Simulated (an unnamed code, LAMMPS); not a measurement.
# Liquid 67SiO2-18Na2O-15SrO (mol %) at 3300 K (111 atoms): cheaper and dearer calculations compared

One fixed geometry of liquid 67SiO2-18Na2O-15SrO (mol %) at 3300 K (111 atoms) is solved on a ladder of settings. A setting counts as converged where the r.m.s. difference of forces stays under 1 % of the r.m.s. force.

Program: the unnamed code. Level of theory: Kohn-Sham DFT, PBE, PAW (set soft_2), plane waves. Results are calculated unless marked as measured.

**1. Set-up**

The cell holds 111 atoms: 26 Si, 14 Na, 6 Sr and 65 O. Cell: a = 11.680 Å, b = 11.680 Å, c = 11.680 Å, α = 90.0°, β = 90.0°, γ = 90.0°. 111 atoms (26 Si, 14 Na, 6 Sr, 65 O) placed at random at 2.73 g/cm³, melted at 4000 K for 10 ps at fixed volume with the Morse and Coulomb pair potential with partial charges (Pedone, Malavasi, Menziani, Cormack and Segre, J. Phys. Chem. B 110, 11780 (2006)). Snapshot at the end of a hold of 10 ps at 3300 K and fixed volume.

Before any run, some limits are plain. The starting topology of bonds comes from the classical model, and needn't be the one that DFT or experiment would give. Sampling is at Γ alone, for a cell whose shortest periodic width is 12 Å.

**2. Making the structure**

A classical potential makes the cell.

This step: classical MD, Morse and Coulomb pair potential with partial charges (Pedone, Malavasi, Menziani, Cormack and Segre, J. Phys. Chem. B 110, 11780 (2006)) (LAMMPS 22 Jul 2025 - Update 4).

The input, in.lmp:

```
# melt-quench of Si26Na14Sr6O65
units metal
atom_style charge
boundary p p p
region box block 0 11.6800 0 11.6800 0 11.6800
create_box 4 box
mass 1 28.0850   # Si
mass 2 22.9898   # Na
mass 3 87.6200   # Sr
mass 4 15.9990   # O
create_atoms 1 random 26 639357 NULL overlap 1.5 maxtry 2000
create_atoms 2 random 14 639364 NULL overlap 1.5 maxtry 2000
create_atoms 3 random 6 639371 NULL overlap 1.5 maxtry 2000
create_atoms 4 random 65 639378 NULL overlap 1.5 maxtry 2000
pair_style hybrid/overlay pedone 5.5 coul/long 8.0
pair_coeff * * coul/long
pair_coeff 1 4 pedone 0.340554 2.006700 2.100000 1   # Si-O
pair_coeff 2 4 pedone 0.023363 1.763867 3.006315 5   # Na-O
pair_coeff 3 4 pedone 0.019623 1.886000 3.328330 3   # Sr-O
pair_coeff 4 4 pedone 0.042395 1.379316 3.618701 22   # O-O
set type 1 charge 2.4
set type 2 charge 0.6
set type 3 charge 1.2
set type 4 charge -1.2
kspace_style pppm 1.0e-4
neigh_modify delay 0 every 1 check yes
thermo_style custom step time temp pe press density
thermo_modify norm yes
timestep 0.002
thermo 100
min_style cg
minimize 1e-4 1e-4 200 2000
reset_timestep 0
velocity all create 4000 639358 mom yes dist gaussian
# [... 14 lines left out ...]
compute msd all msd com yes
thermo 1250
fix md all nvt temp 3300 3300 0.2
run 5000 post no
print "== T3300: mean square displacement over the hold $(c_msd[4]:%.2f) A^2"
unfix md
uncompute msd
write_dump all custom T3300.dump id type xs ys zs modify sort id
```

Started as:

```sh
$ lmp -in in.lmp -log none -nocite
```

Numbers of over 12 decimals in the logs are rounded to 6 here.

What it wrote:

```text
LAMMPS (22 Jul 2025 - Update 4)
Created orthogonal box = (0 0 0) to (11.68 11.68 11.68)
Created 26 atoms
Created 14 atoms
Created 6 atoms
Created 65 atoms
PPPM initialization ...
  G vector (1/distance) = 0.37590574
  grid = 12 12 12
  estimated relative force accuracy = 7.1905058e-05
   Step          Time           Temp          PotEng         Press         Density
         0   0              0             -3.6968282      536867.85      2.7279982
        94   0.188          0             -13.778864     -9079.95        2.7279982
Minimization stats:
  Stopping criterion = energy tolerance
  Energy initial, next-to-last, final =
      -3.6968282144017  -13.7775091824647  -13.7788642530281
  Force two-norm initial, final = 264.51908 2.735548
  Iterations, force evaluations = 94 118
   Step          Time           Temp          PotEng         Press         Density
         0   0              4000          -13.778864      29044.877      2.7279982
       500   1              1845.7427     -13.570074      26997.172      2.7279982
      1000   2              2073.9675     -13.614824      27457.604      2.7279982
   Step          Time           Temp          PotEng         Press         Density
      1000   2              2073.9675     -13.614824      27457.604      2.7279982
      1666   3.332          4308.8455     -13.256995      59203.319      2.7279982
      2499   4.998          4394.202      -13.380757      30103.386      2.7279982
      3332   6.664          3823.9878     -13.227794      54004.455      2.7279982
      4165   8.33           3936.7089     -13.340391      51904.278      2.7279982
      4998   9.996          4459.7172     -13.320413      56195.048      2.7279982
      5831   11.662         3379.6582     -13.201397      45617.376      2.7279982
[... 1 line left out ...]
   Step          Time           Temp          PotEng         Press         Density
[... 5 lines left out ...]
   Step          Time           Temp          PotEng         Press         Density
[... 2 lines left out ...]
     12500   25             3159.2276     -13.405623      45437.184      2.7279982
     13750   27.5           3207.5124     -13.390443      52498.941      2.7279982
     15000   30             3208.8231     -13.384406      82980.493      2.7279982
     16000   32             2968.0645     -13.442822      46682.308      2.7279982
== T3300: mean square displacement over the hold 31.33 A^2
```

**3. Plane-wave single point**

This run is the reference for what follows, at a cutoff of 420 eV.

The input, input.yaml:

```yaml
crystal:
  lattice:
    - [11.68, 0.0, 0.0]
    - [0.0, 11.68, 0.0]
    - [0.0, 0.0, 11.68]
  atoms:
    - { symbol: Si, position: [0.69885, 0.21122, 0.71434] }
    - { symbol: Si, position: [0.9285, 0.22779, 0.8749] }
    - { symbol: Si, position: [0.29372, 0.40956, 0.62558] }
    - { symbol: Si, position: [0.28952, 0.87079, 0.84465] }
    - { symbol: Si, position: [0.25432, 0.04602, 0.27055] }
    - { symbol: Si, position: [0.45279, 0.35739, 0.08907] }
    - { symbol: Si, position: [0.74808, 0.70345, 0.51777] }
    - { symbol: Si, position: [0.53051, 0.99452, 0.22527] }
    - { symbol: Si, position: [0.05395, 0.41888, 0.75561] }
    - { symbol: Si, position: [0.58675, 0.57365, 0.34301] }
    - { symbol: Si, position: [0.13679, 0.48096, 0.42301] }
    - { symbol: Si, position: [0.97456, 0.60573, 0.5974] }
    - { symbol: Si, position: [0.6987, 0.4448, 0.72498] }
    - { symbol: Si, position: [0.453, 0.4402, 0.82965] }
    - { symbol: Si, position: [0.29726, 0.82794, 0.45185] }
    - { symbol: Si, position: [0.63792, 0.8619, 0.95791] }
    - { symbol: Si, position: [0.45702, 0.66382, 0.98247] }
    - { symbol: Si, position: [0.13713, 0.81106, 0.67298] }
    - { symbol: Si, position: [0.99697, 0.62353, 0.21942] }
    - { symbol: Si, position: [0.71042, 0.92532, 0.65701] }
    - { symbol: Si, position: [0.34576, 0.59522, 0.34271] }
    - { symbol: Si, position: [0.96746, 0.00859, 0.65985] }
    - { symbol: Si, position: [0.51734, 0.94011, 0.47694] }
    - { symbol: Si, position: [0.86915, 0.82814, 0.10789] }
    - { symbol: Si, position: [0.67214, 0.50421, 0.11852] }
    - { symbol: Si, position: [0.90492, 0.38149, 0.16898] }
    - { symbol: Na, position: [0.0054, 0.18379, 0.39157] }
    - { symbol: Na, position: [0.74647, 0.0594, 0.12183] }
    - { symbol: Na, position: [0.18094, 0.79366, 0.14411] }
    - { symbol: Na, position: [0.24587, 0.57173, 0.97781] }
    - { symbol: Na, position: [0.42506, 0.12096, 0.66319] }
    - { symbol: Na, position: [0.65857, 0.66729, 0.7872] }
    - { symbol: Na, position: [0.16903, 0.40061, 0.06139] }
    - { symbol: Na, position: [0.13175, 0.28466, 0.24941] }
    - { symbol: Na, position: [0.71566, 0.32104, 0.9374] }
    - { symbol: Na, position: [0.35906, 0.09268, 0.97765] }
    - { symbol: Na, position: [0.83442, 0.97008, 0.85262] }
    - { symbol: Na, position: [0.54392, 0.10611, 0.91766] }
    - { symbol: Na, position: [0.14508, 0.11814, 0.65588] }
    - { symbol: Na, position: [0.64912, 0.29593, 0.22936] }
    - { symbol: Sr, position: [0.9992, 0.08359, 0.14859] }
    - { symbol: Sr, position: [0.4931, 0.76616, 0.68224] }
    - { symbol: Sr, position: [0.02704, 0.68311, 0.91536] }
    - { symbol: Sr, position: [0.37723, 0.21945, 0.37677] }
    - { symbol: Sr, position: [0.85433, 0.40375, 0.43051] }
    - { symbol: Sr, position: [0.00243, 0.88821, 0.39469] }
    - { symbol: O, position: [0.00103, 0.32432, 0.83048] }
    - { symbol: O, position: [0.82213, 0.76325, 0.4188] }
    - { symbol: O, position: [0.21745, 0.51908, 0.31163] }
    - { symbol: O, position: [0.45909, 0.55768, 0.38716] }
    - { symbol: O, position: [0.97802, 0.46168, 0.65633] }
    - { symbol: O, position: [0.53901, 0.9175, 0.33399] }
    - { symbol: O, position: [0.79412, 0.47527, 0.83753] }
    - { symbol: O, position: [0.30307, 0.71327, 0.35472] }
    - { symbol: O, position: [0.19782, 0.02624, 0.16021] }
    - { symbol: O, position: [0.68364, 0.76702, 0.6302] }
    - { symbol: O, position: [0.55454, 0.43872, 0.11001] }
    - { symbol: O, position: [0.73493, 0.07261, 0.66903] }
    - { symbol: O, position: [0.398, 0.06112, 0.25805] }
    - { symbol: O, position: [0.82482, 0.91825, 0.20304] }
    - { symbol: O, position: [0.64548, 0.45266, 0.34362] }
    - { symbol: O, position: [0.20774, 0.77175, 0.79604] }
    - { symbol: O, position: [0.07814, 0.35032, 0.43915] }
    - { symbol: O, position: [0.69749, 0.31515, 0.64624] }
    - { symbol: O, position: [0.51534, 0.23932, 0.08145] }
    - { symbol: O, position: [0.66645, 0.93066, 0.81688] }
    - { symbol: O, position: [0.99258, 0.09255, 0.76904] }
    - { symbol: O, position: [0.76226, 0.84278, 0.01146] }
    - { symbol: O, position: [0.25228, 0.92756, 0.37718] }
    - { symbol: O, position: [0.06941, 0.93163, 0.65995] }
    - { symbol: O, position: [0.84805, 0.61527, 0.57083] }
    - { symbol: O, position: [0.54818, 0.94195, 0.09029] }
    - { symbol: O, position: [0.38096, 0.92881, 0.78169] }
    - { symbol: O, position: [0.03919, 0.53984, 0.47761] }
    - { symbol: O, position: [0.88534, 0.16126, 0.98966] }
    - { symbol: O, position: [0.4718, 0.57648, 0.87532] }
    - { symbol: O, position: [0.91029, 0.68808, 0.13709] }
    - { symbol: O, position: [0.43261, 0.8548, 0.50779] }
    [... 27 atom lines left out ...]
    - { symbol: O, position: [0.10824, 0.52239, 0.79817] }
    - { symbol: O, position: [0.95818, 0.49627, 0.24521] }
    - { symbol: O, position: [0.55415, 0.77034, 0.9266] }
    - { symbol: O, position: [0.64267, 0.9399, 0.53569] }
    - { symbol: O, position: [0.48676, 0.64096, 0.09575] }
    - { symbol: O, position: [0.92215, 0.28099, 0.25164] }
kpoints:
  mp_grid: { grid: [1, 1, 1] }
hamiltonian:
  xc: pbe
scf:
  occupations: { method: fermi_dirac, width: 0.284 }
output:
  forces: true
  stress: true
  populations: true
  dos:
    method: { smearing: { sigma: 0.1 } }
    de: 0.1
    projected: { site_lists: { Na: [Na], O: [O], Si: [Si], Sr: [Sr] } }
  eigenvalues: true
  write_density: true
  write_potential: true
  volumetric_format: npy
  elf: true
```

Started as:

```sh
$ dft run input.yaml --threads 8 --pin off --max-ram 15872MiB --backend cpu --events-out ev --progress --plain --runs-dir out
```

What it wrote:

```text
band count auto-derived: 485 (N_el = 680.0; filled up to band 340; 451 by the electrons, moments and atoms)
Engine: dft, x86_64-unknown-linux-gnu
Pseudopotentials: kind: paw
Pseudopotential: Si, paw, valence charge 4, recommended cutoff 420 eV (normal), Si.paw
Pseudopotential: Na, paw, valence charge 9, recommended cutoff 420 eV (normal), Na.paw
Pseudopotential: Sr, paw, valence charge 10, recommended cutoff 420 eV (normal), Sr.paw
Pseudopotential: O, paw, valence charge 6, recommended cutoff 420 eV (normal), O.paw
[... 5 lines on functional and potentials left out ...]
Crystal: 111 atoms, lattice volume = 1593.414 Å³
Basis set: ecut = 420 eV, 31103 PW (Γ), exchange–correlation on 160×160×160 points (8 copies of the dense FFT grid, shifted against one another)
Bands: 485, of which v1, the nominal top of the filled ones, is band 340 counted from 1 (339 counted from 0)
Symmetry: 1 space group operations
Space group: P1 (ITA 1), of the structure as read, at distance tolerance 1.2e-4 Å
k-points: 1
[... 9 lines on functional and potentials left out ...]
Initial density: superposition of atomic densities (neutral atoms: chi_scale 0, normalization atom), corrected by the library's trained network
Initial wavefunctions: pseudopotential atomic-orbital guess
Functional: x = pbe(κ = 0.804, μ = 0.219515), c = pbe(β = 0.066725)
SCF iter   1: F=—  HF=-95554.618665 eV  |F-HF|=—  |Δ(HF+E_count)|=         —  Δρ=5.04e-3  dr2=7.23e-1  ethr=1.77e-3  ⟨swp⟩=10.0  Hψ=2522  notcnv=0  defer=8
preconditioner: auto → LDOS  [metal: Δε(μ)=0.516 eV  Ē_g=17.032 eV  σ=0.284 eV  W_gap=0.42  n_scr=364 (ndim 8)  ℏωp=23.3 eV  f_vac=0.154  D(μ)=5.12/eV (n_scr^D=18)  β→1.0]
SCF iter   2: F=—  HF=-95554.632287 eV  |F-HF|=—  |Δ(HF+E_count)|=   1.36e-2  Δρ=4.29e-3  dr2=3.79e-1  ethr=1.06e-4  ⟨swp⟩=2.0  Hψ=751  notcnv=0  defer=9
SCF iter   3: F=—  HF=-95554.558553 eV  |F-HF|=—  |Δ(HF+E_count)|=   7.37e-2  Δρ=2.15e-3  dr2=7.22e-2  ethr=5.57e-5  ⟨swp⟩=2.0  Hψ=718  notcnv=0  defer=9
SCF iter   4: F=—  HF=-95554.548532 eV  |F-HF|=—  |Δ(HF+E_count)|=   1.00e-2  Δρ=8.31e-4  dr2=1.40e-2  ethr=1.06e-5  ⟨swp⟩=2.0  Hψ=719  notcnv=0  defer=9
SCF iter   5: F=—  HF=-95554.547495 eV  |F-HF|=—  |Δ(HF+E_count)|=   1.04e-3  Δρ=3.85e-4  dr2=3.21e-3  ethr=2.06e-6  ⟨swp⟩=2.0  Hψ=715  notcnv=0  defer=9
SCF iter   6: F=—  HF=-95554.547667 eV  |F-HF|=—  |Δ(HF+E_count)|=   1.72e-4  Δρ=1.75e-4  dr2=5.87e-4  ethr=4.71e-7  ⟨swp⟩=2.0  Hψ=674  notcnv=0  defer=9
SCF iter   7: F=—  HF=-95554.547749 eV  |F-HF|=—  |Δ(HF+E_count)|=   8.21e-5  Δρ=7.78e-5  dr2=1.10e-4  ethr=8.63e-8  ⟨swp⟩=2.0  Hψ=674  notcnv=0  defer=9
SCF iter   8: F=—  HF=-95554.547752 eV  |F-HF|=—  |Δ(HF+E_count)|=   3.46e-6  Δρ=4.04e-5  dr2=3.28e-5  ethr=1.62e-8  ⟨swp⟩=2.0  Hψ=701  notcnv=0  defer=9
SCF iter   9: F=—  HF=-95554.547857 eV  |F-HF|=—  |Δ(HF+E_count)|=   1.05e-4  Δρ=2.01e-5  dr2=9.48e-6  ethr=4.82e-9  ⟨swp⟩=2.0  Hψ=838  notcnv=0  defer=9
SCF iter  10: F=—  HF=-95554.547857 eV  |F-HF|=—  |Δ(HF+E_count)|=   5.89e-8  Δρ=1.18e-5  dr2=2.61e-6  ethr=1.39e-9  ⟨swp⟩=2.0  Hψ=675  notcnv=0  defer=9
SCF iter  11: F=—  HF=-95554.547857 eV  |F-HF|=—  |Δ(HF+E_count)|=   4.77e-7  Δρ=5.62e-6  dr2=5.05e-7  ethr=3.84e-10  ⟨swp⟩=2.0  Hψ=793  notcnv=0  defer=9
SCF iter  12: F=-95554.547857 eV  HF=-95554.547857 eV  |F-HF|=1.10e-8  |Δ(HF+E_count)|=   1.14e-7  Δρ=2.12e-6  dr2=5.75e-8  ethr=1.47e-11  ⟨swp⟩=20.0  Hψ=3799  notcnv=0
SCF 1 converged in 12 iterations: F = -95554.547857 eV  dr2 = 5.75e-8
  greatest PAW one-centre occupation: 0.999 electrons in one spin orbital (limit 2), on the Na atom at site 26 (counted from 0), in its partial waves of l = 0
SCF converged after 12 iterations
Free energy (F): -95554.547857 eV
Harris-Foulkes:  -95554.547857 eV  (|F-HF|=1.10e-8)
Internal energy: -95553.064615 eV  (E = F + TS)
E sigma→0 (E₀):  -95553.806236 eV
Entropy (-TS):   -1.483242 eV (-13.363 meV/atom)
Fermi energy:    5.781103 eV
--- Per-component energies (eV) ---
  E_band       = -5304.691839
  E_kinetic    = 15941.831599
  E_local      = -56738.518513  (includes V_loc(G=0)·N_el)
  E_nonlocal   = 6606.409780
  E_hartree    = 20617.572441
  E_xc         = -7891.375377
  E_vxc        = -9106.836355  (∫ρ·V_xc dr)
  E_paw        = -43508.920054  (= ΣΔE_a)
  E_vpaw       = -3242.889594  (= ΣTr[D̂ρ^β])
  E_aug_tail   = 0.163410  (compensation charges beyond the density's cutoff)
  E_ewald      = -30580.227902
  E_smearing   = -1.483242  (= −TS)
  E_closure    = 0.000000  (closes the sum)
  Σ components = -95554.547857   (vs F -95554.547857, Δ=0.00e0)
--- Forces (eV/Å), atoms counted from 1 ---
  atom   1  Si     1.75849103    -9.22662040     4.02820347
  atom   2  Si    -3.61813356    -5.68433092    -0.09211411
  atom   3  Si    -4.25716005    -2.34904223    -5.96343179
  atom   4  Si    -4.30906426     0.14625011     6.82811693
  atom   5  Si     3.43863152    -2.99141601     4.87543187
  atom   6  Si     0.78361728    -1.57994174    -4.34492545
  atom   7  Si     3.19756964     2.15365003    -0.10839704
  atom   8  Si    -9.04436420    -9.24691505    -6.05330552
  atom   9  Si     2.90834012    -4.52683013    -4.44198822
  atom  10  Si     5.80240244    -0.16216058     1.81286051
  atom  11  Si     6.17388972    -4.94818931     0.67124419
  atom  12  Si     4.93952359    -5.16216032    -0.66777888
  atom  13  Si     5.37669423    -3.39268966     3.33530594
  atom  14  Si     4.46657743     3.90704209    -2.42776813
[...]
atom 110  O      0.56092357    -2.47216592    10.88371383
  atom 111  O     -0.06959759    -3.60329090     2.51025101
  max |Σ_I F_I| component: 1.04e-4 eV/Å
--- Stress (GPa, compression-positive) ---
       10.289913       1.421204       1.106735
        1.421204      10.032131      -2.987294
        1.106733      -2.987293       6.467359
  P = ⅓ Tr σ = 8.9298 GPa (89.298 kbar)
--- Band table (eV) ---
  k-point 0: bands = ["-48.1041", "-47.8991", "-47.8312", "-47.4911", [... 469 levels ...], "14.5001", "14.5131", "14.5496", "14.5916", "14.6182", "14.6788", "14.7049", "14.7246", "14.7645", "14.8656", "14.8812", "14.8933"]
--- Löwdin populations: 111 sites ---
  site symbol       q [e]
     0     Si      2.3331
     1     Si      2.3220
     2     Si      2.3168
[...]
110      O      7.0365
  spilling = 0.011772 (of n_electrons = 680.000000)
```

Run time: 7.9 s. Hardware: 8 threads of AMD EPYC 9B45 (Zen 5), shared host; peak memory 2.5 GiB; 56 s of CPU time.

Read from the output:

* free energy: -95554.5479 eV
* free energy per atom: -860.8518 eV/atom
* SCF cycles: 12
* pressure: 8.93 GPa
* r.m.s. force component: 3.306 eV/Å
* longest force: 20.02 eV/Å
* Fermi energy: 5.781 eV
* levels partly filled by over 2 per cent: 7
* spilling of the projection: 0.01177

The r.m.s. force component of 3.3 eV/Å and the pressure of 8.9 GPa set the scale for the differences below.

(Part 1 of 4 ends here.)

[Logs are printed without paths, hosts, clocks, repeated set-up lines and the standing remarks that a program may print on its own settings, such as how far it seeks lower states.]

[Hosts, paths, dates, database ids (printed as entryN), source tags and the programs' standing remarks are cut or masked in the printed files.]
